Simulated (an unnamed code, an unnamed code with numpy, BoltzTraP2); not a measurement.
# How the level of theory moves the band edges of ZnO (zincite), part 2 of 2

Wanted: gap, extrema and masses of ZnO (zincite) under several levels of theory at one cell.

unnamed code; DFT PBE, scalar-relativistic, plane waves, PAW (the session's first sound run).

So far, gap on the ground-state mesh (eV): step 2 (run at the given cell, PBE) 0.804; step 7 (curvature at the band edges, PBEsol) 0.699; step 8 (self-consistent run, r2SCAN) 1.23; step 9 (curvature at the band edges, r2SCAN) 1.23; step 10 (ground state, PBE with spin–orbit coupling, PBE spin-orbit) 0.784.

### 11. Effective masses, PBE with spin–orbit coupling (continued)

Principal masses from central differences at 0.008 and 0.03 1/Å; none where several bands meet, where no mass tensor could be fitted or where the gap at the point is too small for a parabola; none for the valence maximum, since another band lies close below it and the curvature changes within a few kT or between the two step lengths. Band extrema:

```tsv
band	point	k1	k2	k3	valleys in the zone	degeneracy	E - E_VBM (eV)	direct gap there (eV)	m1 (m_e)	m2 (m_e)	m3 (m_e)	DOS mass of one valley (m_e)	conductivity mass (m_e)	non-parabolicity (1/eV)
conduction	Γ	0	0	0	1	2	0.7841	0.7841	0.144	0.144	0.148	0.146	0.146	-
valence	Γ	0	0	0	1	2	0	0.7841	-	-	-	-	-	-
```

The gap goes from 0.80 eV at the first level to 0.78 eV, with spin–orbit coupling as the only change.

### 12. Ground state, r2SCAN with spin–orbit coupling

The same cell under r2SCAN with spin–orbit coupling, with the cutoff that its files recommend.

This step: DFT r2SCAN, spin-orbit coupling, plane waves, PAW (unnamed code).

input.yaml reads:

```yaml
crystal:
  lattice:
    - [3.2493078425, 0.0, 0.0]
    - [-1.6246539213, 2.8139831364, 0.0]
    - [0.0, 0.0, 5.205709]
  atoms:
    - { symbol: Zn, position: [0.3333333333, 0.6666666667, 0.4989844651] }
    - { symbol: Zn, position: [0.6666666667, 0.3333333333, -0.0010155349] }
    - { symbol: O, position: [0.6666666667, 0.3333333333, 0.3800255349] }
    - { symbol: O, position: [0.3333333333, 0.6666666667, 0.8800255349] }
kpoints:
  mp_grid: { grid: [9, 9, 6] }
hamiltonian:
  xc: r2scan
  pseudopotentials: { kind: paw_fr }
scf:
  occupations: { method: gaussian, width: 0.01 }
output:
  forces: true
  stress: true
  eigenvalues: true
  populations: true
magnetization:
  noncollinear: true
  spin_orbit: true
```

The run is started by

```sh
dft run input.yaml --threads 4 --pin off --max-ram 9216MiB --backend cpu --events-out ev --progress --plain --runs-dir out
```

The job ended after 19 s (4 threads of Arm Neoverse V2, shared host; peak memory 0.76 GiB).

This step gave:

| Quantity | Value |
| --- | --- |
| free energy | -7785.3315 eV |
| pressure | -1.141 GPa |
| energy per atom | -1946.3329 eV |
| gap on the ground-state mesh | 1.213 eV |
| direct gap on the ground-state mesh | 1.213 eV |

Against step 10 (now r2SCAN spin-orbit and cutoff 500 eV), the gap on the ground-state mesh goes from 0.784 to 1.21 eV. The first move goes the expected way: in the generalised Kohn-Sham scheme the meta-GGA's τ-dependent potential widens gaps.

### 13. Effective masses, r2SCAN with spin–orbit coupling

Against step 11, at the same geometry, the functional and the cutoff change.

input.yaml, as its differences from that of step 12:

```diff
@@ -3,3 +3,3 @@
     - [3.2493078425, 0.0, 0.0]
-    - [-1.6246539213, 2.8139831364, 0.0]
+    - [-1.6246539213, 2.8139831363, 0.0]
     - [0.0, 0.0, 5.205709]
@@ -17,7 +17,16 @@
   occupations: { method: gaussian, width: 0.01 }
+  n_extra_bands: 20
 output:
-  forces: true
-  stress: true
   eigenvalues: true
-  populations: true
+  eigenstates:
+    kpoints:
+      - [0.0, 0.0, 0.0]
+      - [0.004137147, -0.002068574, 0.0]
+      - [0.0, 0.003582875, 0.0]
+      - [0.0, 0.0, 0.006628115]
+      - [0.002925405, 0.001070772, 0.0]
+      - [0.002925405, -0.003996177, 0.0]
+      - [0.002925405, -0.001462702, 0.004686785]
+      - [0.002925405, -0.001462702, -0.004686785]
+      [... 98 more points cut here ...]
 magnetization:
@@ -25 +34,7 @@
   spin_orbit: true
+checkpoint:
+  read: start.run
+  write: ck
+  compress: false
+  write_wavefunctions: false
+  write_every: 100000
```

It took 32 s on 4 threads; peak memory 0.8 GiB; 2.1 min of CPU time.

Numbers from this step:

* gap: 1.212 eV
* valence splittings: 0.0347, 0.1132 eV below the top, at the valence-band maximum
* gap on the ground-state mesh: 1.212 eV
* direct gap on the ground-state mesh: 1.212 eV
* least direct gap at the extrema: 1.212 eV

Principal masses from central differences at 0.008 and 0.03 1/Å; none where several bands meet, where no mass tensor could be fitted or where the gap at the point is too small for a parabola; none for the valence maximum, since another band lies close below it and the curvature changes within a few kT or between the two step lengths. Band extrema:

```tsv
band	point	k1	k2	k3	valleys in the zone	degeneracy	E - E_VBM (eV)	direct gap there (eV)	m1 (m_e)	m2 (m_e)	m3 (m_e)	DOS mass of one valley (m_e)	conductivity mass (m_e)	non-parabolicity (1/eV)
conduction	Γ	0	0	0	1	2	1.212	1.212	0.186	0.186	0.186	0.186	0.186	-
valence	Γ	0	0	0	1	2	0	1.212	-	-	-	-	-	-
```

The gap goes from 0.80 eV at the first level to 1.21 eV.

### 14. The levels side by side

This step: a comparison of the levels above (unnamed code with numpy post-processing).

Conductivity masses. Electrons: from the curvature at the edge. Holes: thermal values at 300 K, over all valleys and branches. CPU times add up the ground-state, band and mass runs of each level on shared hosts; where the first level's ground state is a relaxation, they do not compare like with like.

```tsv
level	gap (eV)	VBM	CBM	electron conductivity mass (mₑ)	hole conductivity mass (mₑ)	CPU (s)
PBE, PAW	0.804	Γ	Γ	0.146	1.97	85
LDA, PAW	0.735	Γ	Γ	0.136	1.99	48
PBEsol, PAW	0.699	Γ	Γ	0.131	1.98	49
r2SCAN, PAW	1.233	Γ	Γ	0.186	1.97	86
PBE, spin-orbit coupling, PAW	0.784	Γ	Γ	0.146	2.12	304
r2SCAN, spin-orbit coupling, PAW	1.212	Γ	Γ	0.186	2.07	456
```

### 15. Results

```yaml
pbe_paw: gap 0.80 eV, Γ to Γ, electron conductivity mass 0.146 mₑ
lda_paw: gap 0.73 eV, Γ to Γ, electron conductivity mass 0.136 mₑ
pbesol_paw: gap 0.70 eV, Γ to Γ, electron conductivity mass 0.131 mₑ
r2scan_paw: gap 1.23 eV, Γ to Γ, electron conductivity mass 0.186 mₑ
pbe_spin_orbit_coupling_paw: gap 0.78 eV, Γ to Γ, electron conductivity mass 0.146 mₑ
r2scan_spin_orbit_coupling_paw: gap 1.21 eV, Γ to Γ, electron conductivity mass 0.186 mₑ
```

In words: The electron mass follows the gap, from 0.13 to 0.19 mₑ, so it needs a level that gets the gap right. At the common cell the levels leave pressures from -7.1 to 4.9 GPa; each relaxed on its own would give another gap. Spin–orbit coupling changes the gap by -0.02 eV. Every level here is semilocal, and such functionals tend to give gaps that are too small, so their spread is no measure of the error. All levels share one cell, so the differences come from the level of theory, with the cutoffs and files that go with it.

Comparison with the measured values:

```
                 quantity  measured              PBE              LDA           PBEsol           r2SCAN   PBE spin-orbit  r2SCAN spin-orbit
band gap (least gap) (eV)      3.38  0.80 (-2.58 eV)  0.73 (-2.65 eV)  0.70 (-2.68 eV)  1.23 (-2.15 eV)  0.78 (-2.60 eV)    1.21 (-2.17 eV)
```

Cost of the run behind each value, in core time: PBE 18 s, LDA 16 s, PBEsol 16 s, r2SCAN 28 s, PBE spin-orbit 1.7 min, r2SCAN spin-orbit 2.1 min.

Measured values from pmc:10652265 (2023).

Verdict: For the band gap, of the levels listed nearest comes r2SCAN (-2.15 eV, a clear miss) and farthest PBEsol (-2.68 eV, a clear miss). Local and semilocal functionals usually give gaps below the measured ones. Zero-point and thermal motion shift the measured gap.

[Launcher and loader lines and one remark on files are left out of these logs.]

[Logs are printed without paths, hosts, clocks, repeated set-up lines and the standing remarks that a program may print on its own settings, such as how far it seeks lower states.]

[Hosts, paths, dates, database ids (printed as entryN), source tags and the programs' standing remarks are cut or masked in the printed files.]
